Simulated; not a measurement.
# Angle-resolved view of bilayer CdCl2, part 2 of 2

How far below the vacuum do the levels of bilayer CdCl2 lie, and where along the normal do they sit? Spin–orbit coupling is left out of the bands unless a step names it.

DFT, LDA, plane-wave PAW, default files, scalar-relativistic.

So far, gap on the k-mesh (eV): step 2 (the crystal that the slab is cut from) 2.71.

**4. Bands by layer (continued)**

Sums over each group's atoms; left-over states aren't shared out by site. Site centres, by row:

| group | element | shell | occupied states | centre of occupied part (eV) | centre up to the window's top (eV) |
| --- | --- | --- | --- | --- | --- |
| layer 1 | Cl | 3s | 1.948 | -12.85 | -12.43 |
| layer 1 | Cl | 3p | 5.62 | -1.567 | -1.189 |
| layer 2 | Cd | 5s | 0.6649 | -5.855 | 1.229 |
| layer 2 | Cd | 4d | 9.98 | -6.311 | -6.301 |
| layer 3 | Cl | 3s | 1.948 | -12.96 | -12.54 |
| layer 3 | Cl | 3p | 5.616 | -1.763 | -1.38 |
| middle | Cl | 3s | 1.948 | -12.96 | -12.54 |
| middle | Cl | 3p | 5.616 | -1.763 | -1.38 |
| other layers | Cd | 5s | 0.6649 | -5.855 | 1.229 |
| other layers | Cd | 4d | 9.98 | -6.311 | -6.301 |
| other layers | Cl | 3s | 1.948 | -12.85 | -12.43 |
| other layers | Cl | 3p | 5.62 | -1.567 | -1.189 |

The spectra weight each projected shell by its atomic cross section (Dirac–Hartree–Slater) and angular factor, for linear light with the analyser at 0° from the polarisation. Broadening, on top of any smearing of the DOS itself: a Gaussian of 0.2 eV and a Lorentzian of 0.2 eV plus 0.08 times the binding energy (full widths), Fermi edge at 300 K. Each atom is damped by exp[−depth/(λ cos θ)], θ = 60° from the normal, λ from the universal curve. Curves are cut 10 eV under the photon energy, above any shell that the free atom's threshold puts out of reach, or at the lower edge of the window: 11.2 eV at 21.2 eV, 15.8 eV at 40.8 eV, 15.8 eV at 1486.7 eV, 15.8 eV at 2984.3 eV and 15.8 eV at 9251.7 eV. A star in tables and legends marks shells that hold the states left over by the projection (0.8 % of the filled ones), a stand-in for orbitals that the files don't project on. Dipole terms alone, which is rough above 3 keV; no background, satellites or final-state effects.

Share of each shell in the spectrum's area (%), by photon energy:

| shell | 21.2 eV | 40.8 eV | 1486.7 eV | 2984.3 eV | 9251.7 eV |
| --- | --- | --- | --- | --- | --- |
| Cl 3s | 0.0 | 5.1 | 17.4 | 26.8 | 53.1 |
| Cl 3p | 91.1 | 2.6 | 11.3 | 8.0 | 4.2 |
| Cd 5s | 0.0 | 0.1 | 0.9 | 1.8 | 6.8 |
| Cd 4d | 8.8 | 92.2 | 70.4 | 63.2 | 35.6 |

Regions along c: top from 13.1 to 19.1 Å, middle from 10.1 to 13.1 Å.

States with weight above 0.08 nearest the zero at M of the zone, within the window kept, -6.5 to 6.4 eV (levels that the program groups as degenerate share a row):

| E (eV) | weight, total | weight, top | weight, middle |
| --- | --- | --- | --- |
| -4.49 | 1.00 | 0.25 | 0.51 |
| -3.77 | 1.00 | 0.38 | 0.24 |
| -2.41 | 1.00 | 0.38 | 0.25 |
| -2.03 | 1.00 | 0.06 | 0.88 |
| -1.86 | 2.00 | 0.47 | 1.06 |
| -1.40 | 1.00 | 0.24 | 0.53 |
| -1.27 | 2.00 | 0.84 | 0.32 |
| -1.05 | 1.00 | 0.49 | 0.02 |
| -1.01 | 1.00 | 0.49 | 0.02 |
| -0.13 | 1.00 | 0.08 | 0.84 |

States with weight above 0.08 nearest the zero at Γ of the zone, within the window kept, -6.5 to 6.4 eV (levels that the program groups as degenerate share a row):

| E (eV) | weight, total | weight, top | weight, middle |
| --- | --- | --- | --- |
| -2.67 | 1.00 | 0.29 | 0.42 |
| -2.30 | 1.00 | 0.33 | 0.34 |
| -1.88 | 2.00 | 0.37 | 1.25 |
| -1.23 | 2.00 | 0.77 | 0.47 |
| -0.73 | 1.00 | 0.32 | 0.35 |
| -0.46 | 2.00 | 0.76 | 0.47 |
| -0.38 | 1.00 | 0.36 | 0.29 |
| 0.00 | 2.00 | 0.42 | 1.17 |
| 2.98 | 1.00 | 0.33 | 0.34 |
| 4.07 | 1.00 | 0.42 | 0.16 |

States with weight above 0.08 nearest the zero at X of the zone, within the window kept, -6.5 to 6.4 eV (levels that the program groups as degenerate share a row):

| E (eV) | weight, total | weight, top | weight, middle |
| --- | --- | --- | --- |
| -2.67 | 1.00 | 0.24 | 0.56 |
| -1.73 | 1.00 | 0.43 | 0.18 |
| -1.25 | 1.00 | 0.16 | 0.65 |
| -1.00 | 1.00 | 0.39 | 0.21 |
| -0.97 | 1.00 | 0.81 | 0.14 |
| -0.92 | 1.00 | 0.51 | 0.28 |
| -0.51 | 1.00 | 0.10 | 0.90 |
| -0.49 | 1.00 | 0.34 | 0.45 |
| -0.36 | 1.00 | 0.26 | 0.61 |
| -0.34 | 1.00 | 0.00 | 0.00 |

The largest force component on a free atom is 0.073 eV/Å. The relaxation held a dispersion term that this run leaves out, so the two needn't agree; the term doesn't enter the levels.

**5. Maps in the surface zone**

Analysers record intensity over the zone at fixed energy, so the same weights are taken on a square grid of wave vectors.

The input, input.yaml:

```yaml
crystal:
  lattice:
    - [4.07707569, 0.0, 0.0]
    - [0.0, 4.07707569, 0.0]
    - [0.0, 0.0, 23.2214129811]
  atoms:
    - { symbol: Cl, position: [0.5, 0.0, 0.6505389656] }
    - { symbol: Cd, position: [0.5, 0.5, 0.5922945427] }
    - { symbol: Cl, position: [0.0, 0.5, 0.5349208088] }
    - { symbol: Cl, position: [0.5, 0.0, 0.4650791912] }
    - { symbol: Cd, position: [0.5, 0.5, 0.4077054573] }
    - { symbol: Cl, position: [0.0, 0.5, 0.3494610344] }
kpoints:
  mp_grid: { grid: [6, 6, 1] }
scf:
  occupations: { method: fermi_dirac, width: 0.02 }
  n_extra_bands: 11
hamiltonian:
  xc: lda
  pseudopotentials: { kind: paw }
output:
  forces: true
  write_potential: true
  volumetric_format: []
  eigenstates:
    kpoints:
      - [0.3803132, 0.3803132, 0.0]
      - [0.4422818, 0.3803132, 0.0]
      - [-0.4957495, 0.3803132, 0.0]
      - [-0.4337808, 0.3803132, 0.0]
      - [-0.3718121, 0.3803132, 0.0]
      - [-0.3098434, 0.3803132, 0.0]
      # [... 113 more points ...]
      - [-0.0619687, 0.0, 0.0]
      - [0.0, 0.0, 0.0]
    e_range: [-3.0, 1.5]
    unfold:
      supercell_matrix: [[1, 0, 0], [0, 1, 0], [0, 0, 1]]
      layers:
        axis: 3
        edges: [0.177206, 0.436392, 0.436492, 0.563508, 0.563608, 0.822793]
```

Run with:

```bash
dft run input.yaml --threads 4 --pin off --max-ram 8192MiB --backend cpu --events-out ev --progress --plain --runs-dir out
```

Run time: 34 s. Hardware: 4 threads of Intel Xeon at 2.60GHz (Ice Lake), shared host; peak memory 1.4 GiB.

A(k, E = -0.30 eV), top over kx and ky. Zero: valence-band maximum; centre [0, 0, 0]; axes [1, 0, 0], [0, 1, 0].

Ten even steps from '0' (0.13 eV⁻¹) to '9' (3.92 eV⁻¹):
```
000000013696310000000
000000012696210000000
000000002686200000000
000000012696210000000
000000013696310000000
000000024767420000000
000000146545641000000
000001266545662100000
110112454434454211011
222223345434543322222
332333345434543333233
222223345434543322222
110112454434454211011
000001266545662100000
000000146545641000000
000000024767420000000
000000013696310000000
000000012696210000000
000000002686200000000
000000012696210000000
000000013696310000000
```
Columns: kx (Å⁻¹) from -0.955 to 0.955; rows upwards: ky (Å⁻¹) from -0.955 to 0.955.

A(k, E = -0.80 eV), top over kx and ky. Zero: valence-band maximum; centre [0, 0, 0]; axes [1, 0, 0], [0, 1, 0].

Ten even steps from '0' (0.55 eV⁻¹) to '9' (4.47 eV⁻¹):
```
410154242111242451014
100028310000013820001
100017400000004710001
200028311101113820002
411154242111242451114
743472552111255274347
699955731222137559996
456446411333114644654
322245423111324542223
422345631000136543224
322334731010137433223
422345631000136543224
322245423111324542223
456446411333114644654
699955731222137559996
743472552111255274347
411154242111242451114
200028311101113820002
100017400000004710001
100028310000013820001
410154242111242451014
```
Columns: kx (Å⁻¹) from -0.955 to 0.955; rows upwards: ky (Å⁻¹) from -0.955 to 0.955.

Levels are drawn here with a half width of 0.08 eV, so heights of A(k,E) don't compare between steps with other widths.

In the map at -0.30 eV the intensity peaks 0.95 Å⁻¹ from the map's centre (the map runs past the first zone), and 33 % of the points pass 30 % of that peak; the grid step of 0.10 Å⁻¹ is coarse against sharp contours.

**6. Summary of results**

* ionisation potential: 7.80 eV
* electron affinity (Kohn–Sham): 4.82 eV

What this shows: The valence top of bilayer CdCl2 lies 7.80 eV below the vacuum and the lowest empty level 4.82 eV. The gap on the path is direct at Γ. The scalar-relativistic gap is 0.27 eV wider than in the crystal as given, the usual direction, since the bands that disperse along the stacking narrow in few sheets; relaxation of the sheet may add to it. At 21.2 eV the valence spectrum has its highest listed peaks within 10.8 eV at 0.8 eV (Cl 3p) and 1.6 eV (Cl 3p). At 1486.7 eV the valence spectrum has its highest listed peak within 13 eV at 6.5 eV (Cd 4d). The shell named is the one with most of the intensity, cross sections included, not always the one with most states there. In the main run, from 1486.7 eV towards hard X-rays the Cl 3s share grows by 36 points, as its cross section falls more slowly with photon energy than those of the shells it gains on. The structure comes from a computed Materials Project entry, not from a measurement. The in-plane lattice is the parent's, not this functional's own, and band edges are sensitive to such strain. Semilocal functionals put filled localised shells such as Cd 4d too near the top of the filled states. Spin–orbit coupling is left out, which matters for the heavy atoms here. The affinity uses the Kohn–Sham gap, which is too small, so the true affinity is lower and the true ionisation potential usually higher.

[Logs are printed without paths, hosts, clocks, repeated set-up lines and the standing remarks that a program may print on its own settings, such as how far it seeks lower states.]

[Hosts, paths, dates, database ids (printed as entryN), source tags and the programs' standing remarks are cut or masked in the printed files.]

[Maps of the electrostatic potential energy from the program leave out the sawtooth potential of an applied field or a dipole correction, so their vacuum need not be flat; work functions include it.]
